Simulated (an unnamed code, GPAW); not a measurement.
# MnSe2 (model structure): what the settings do to the optical spectrum, part 2 of 2

Aim: to see which settings the spectrum of MnSe2 (model structure) depends on, and what each costs. The structure is a model built here, which may or may not match a known phase. The cell is first relaxed with the unnamed code.

GPAW 26.7.0; DFT, LDA, plane-wave PAW (GPAW data sets), scalar-relativistic, RPA, optical limit.

So far. Step 3 (Ground state): There are states at the Fermi level within the smearing, so the occupations stay smeared and the carriers get a Drude term. Step 6 (Tetrahedron sum): The strongest peak goes from 3.34 to 3.35 eV.

### Step 7. Fewer bands

Transitions reach only as high as the empty bands summed, and the bands left out also lower the static response.

The input, df.py:

```python
from gpaw.response.df import DielectricFunction

df = DielectricFunction('full.gpw', frequencies={'type': 'nonlinear', 'domega0': 0.03, 'omega2': 8},
                        ecut=30,
                        eta=0.1,
                        nbands=25,
                        truncation='2D',
                        rate=0.05,
                        txt='df.txt')
for direction in ['x']:
    df.get_polarizability(xc='RPA', direction=direction, filename=f'df_{direction}.csv')
```

The run is started by

```sh
> OMP_NUM_THREADS=1 python df.py
```

Numbers of over 12 decimals in the logs are rounded to 6 here.

The program printed:

```text
Using integrator: PointIntegrator
NonLinearFrequencyDescriptor(from 0.000 to 91.912 eV, 533 points)
Nonperiodic BCs:  [False False  True]
Using integrator: PointIntegrator
NonLinearFrequencyDescriptor(from 0.000 to 91.912 eV, 533 points)
Nonperiodic BCs:  [False False  True]
Using integrator: PointIntegrator

Calculating chi0 body with:
    Ground state adapter containing:
    Number of spins: 2
    Number of kpoints: 900
    Number of irreducible kpoints: 91
    Number of completely occupied states: 10
    Number of partially occupied states: 16

[...]
Integral kind: spectral function wings

Calculating drude chi0 with:
    Number of frequency points:533
    Plasma frequency decay rate: 0.05 eV

    Ground state adapter containing:
    Number of spins: 2
    Number of kpoints: 900
    Number of irreducible kpoints: 91
    Number of completely occupied states: 10
    Number of partially occupied states: 16

Symmetries of q_c:
    Direct symmetries (Uq -> q): 6
    Indirect symmetries (TUq -> q): 6
In total 12 allowed symmetries.

91 groups of equivalent kpoints. 89.888889% reduction.

Integral kind: intraband
Plasma frequency:
[[2.19+0.j 0.  +0.j 0.  +0.j]
 [0.  +0.j 2.19+0.j 0.  -0.j]
 [0.  +0.j 0.  +0.j 0.05+0.j]]
```

Numbers from this step:

- strongest absorbance peak: 3.342 eV
- peak absorbance: 12.40 %

The runs together. The absorbance of the free sheet by photon energy; read off at these points:

```
photon energy (eV)  base run (%)  fewer bands (%)
              0.50          4.89             4.89
              1.00          5.32             5.31
              1.31          7.26             7.25
              1.50          6.51             6.51
              2.00          6.21             6.21
              2.50          10.1             10.1
              2.59          10.3             10.4
              3.00          9.83             9.83
              3.34          12.4             12.4
              3.50          11.5             11.5
              4.00          8.70             8.74
              4.50          9.49             9.56
              4.56          9.54             9.62
              5.00          6.73             6.76
              5.50          6.77             6.80
              6.00          6.57                -
              6.50          6.09                -
              7.00          6.61                -
              7.50          7.27                -
              7.73          8.51                -
              8.00          8.34                -
              8.50          8.00                -
              9.00          9.34                -
              9.50          9.48                -
             10.00          10.3                -
             10.50          11.2                -
             11.00          10.0                -
             11.50          8.53                -
             12.00          7.98                -
             12.50          7.46                -
             13.00          7.20                -
             13.50          5.95                -
             14.00          5.74                -
             14.50          5.65                -
             15.00          4.94                -
             15.50          4.63                -
             16.00          5.24                -
             16.50          5.17                -
             17.00          5.30                -
             17.50          4.79                -
```

The strongest peak stays at 3.34 eV.

### Step 8. Another setting tried

In this try the input is made faulty on purpose, to show what that does.

Edit df.py of step 7 so:

```diff
@@ -5,3 +5,3 @@
                         eta=0.1,
-                        nbands=25,
+                        nbands=107,
                         truncation='2D',
```

The run is started by

```sh
> OMP_NUM_THREADS=1 python df.py
```

The program printed:

```text

--- standard output ---
[traceback left out]
AssertionError: (107, 53)
```

The run ended with an error.

The fault put into the input: more bands than the ground-state file holds.

The cure is to go back to the base run's input.

### Step 9. Broadening, 0.5 eV

Only the lines' width or shape changes, not the transitions.

Edit df.py of step 8 so:

```diff
@@ -4,4 +4,4 @@
                         ecut=30,
-                        eta=0.1,
-                        nbands=107,
+                        eta=0.5,
+                        nbands=47,
                         truncation='2D',
```

The run is started by

```sh
> OMP_NUM_THREADS=1 python df.py
```

The program printed:

```text
Using integrator: PointIntegrator
NonLinearFrequencyDescriptor(from 0.000 to 102.839 eV, 543 points)
Nonperiodic BCs:  [False False  True]
Using integrator: PointIntegrator
NonLinearFrequencyDescriptor(from 0.000 to 102.839 eV, 543 points)
Nonperiodic BCs:  [False False  True]
Using integrator: PointIntegrator

Calculating chi0 body with:
    Ground state adapter containing:
    Number of spins: 2
    Number of kpoints: 900
    Number of irreducible kpoints: 91
    Number of completely occupied states: 10
    Number of partially occupied states: 16

[...]
Integral kind: spectral function wings

Calculating drude chi0 with:
    Number of frequency points:543
    Plasma frequency decay rate: 0.05 eV

    Ground state adapter containing:
    Number of spins: 2
    Number of kpoints: 900
    Number of irreducible kpoints: 91
    Number of completely occupied states: 10
    Number of partially occupied states: 16

Symmetries of q_c:
    Direct symmetries (Uq -> q): 6
    Indirect symmetries (TUq -> q): 6
In total 12 allowed symmetries.

91 groups of equivalent kpoints. 89.888889% reduction.

Integral kind: intraband
Plasma frequency:
[[2.19+0.j 0.  +0.j 0.  +0.j]
 [0.  +0.j 2.19+0.j 0.  -0.j]
 [0.  +0.j 0.  +0.j 0.05+0.j]]
```

Read-outs, printed or worked out from the files:

| Quantity | Value |
| --- | --- |
| strongest absorbance peak | 10.40 eV |
| peak absorbance | 9.959 % |

The absorbance of the free sheet has structure finer than the step of the table below, so its rows give means over 0.5 eV, whole bins alone (the curve runs from 0.305 to 17.6 eV). Peaks (eV: height): base run 1.31: 7.27, 2.59: 10.4, 3.34: 12.4, 10.45: 11.2; broadening, 0.5 eV 3.43: 9.50, 10.38: 9.96.

The runs together. Table of absorbance of the free sheet by photon energy; means over each step:

```
photon energy (eV)  base run (%)  broadening, 0.5 eV (%)
               1.0          5.57                    4.08
               1.5          6.34                    5.30
               2.0          6.44                    6.36
               2.5          9.80                    7.92
               3.0          9.87                    8.94
               3.5          11.3                    9.42
               4.0          8.98                    8.93
               4.5          9.09                    8.42
               5.0          7.06                    7.67
               5.5          6.84                    7.16
               6.0          6.45                    6.85
               6.5          6.24                    6.76
               7.0          6.65                    6.96
               7.5          7.40                    7.42
               8.0          8.20                    7.90
               8.5          8.03                    8.22
               9.0          9.29                    8.81
               9.5          9.64                    9.30
              10.0          10.4                    9.73
              10.5          11.1                    9.91
              11.0          9.94                    9.38
              11.5          8.46                    8.57
              12.0          7.78                    7.92
              12.5          7.36                    7.42
              13.0          7.02                    6.98
              13.5          6.08                    6.43
              14.0          5.74                    6.02
              14.5          5.55                    5.69
              15.0          4.96                    5.34
              15.5          4.64                    5.13
              16.0          5.05                    5.15
              16.5          5.20                    5.20
              17.0          5.29                    5.14
```

The strongest peak, at 3.34 eV before, now lies at 10.4 eV.

### Step 10. Summary of results

```
strongest absorbance peak : 3.34 eV
peak absorbance           : 12.4 %
```

**Reading.** In the base run the highest peak of the absorbance, the carriers’ rise at the lowest energies apart, is 12.4 % of normally incident light, at 3.34 eV (E ∥ x, up to 18 eV). The carriers' damping of 0.05 eV is typed, not computed; it shapes the response at the lowest energies. The magnetic state comes from one start and need not be the lowest. The sum runs over mesh points, so small or evenly spaced maxima can still be ripples of the mesh. The curves end at 18 eV, about where the summed bands run out. GPAW gives the polarisability directly, with the Coulomb interaction cut off across the sheet. In this version of GPAW the matrix elements of the optical limit are incomplete, which can lower ε − 1 by up to a tenth where first-row anions or d states rule, and shift it by more in d metals. GPAW's carrier term has the form −ωp²/(ω + i·rate)², which damps like twice the rate and fails at low energy, so the curves leave the lowest energies out.

[Machine, clock and banner lines and Python warnings are left out of the logs.]

[Logs are printed without paths, hosts, clocks, repeated set-up lines and the standing remarks that a program may print on its own settings, such as how far it seeks lower states.]

[Hosts, paths, dates, database ids (printed as entryN), source tags and the programs' standing remarks are cut or masked in the printed files.]
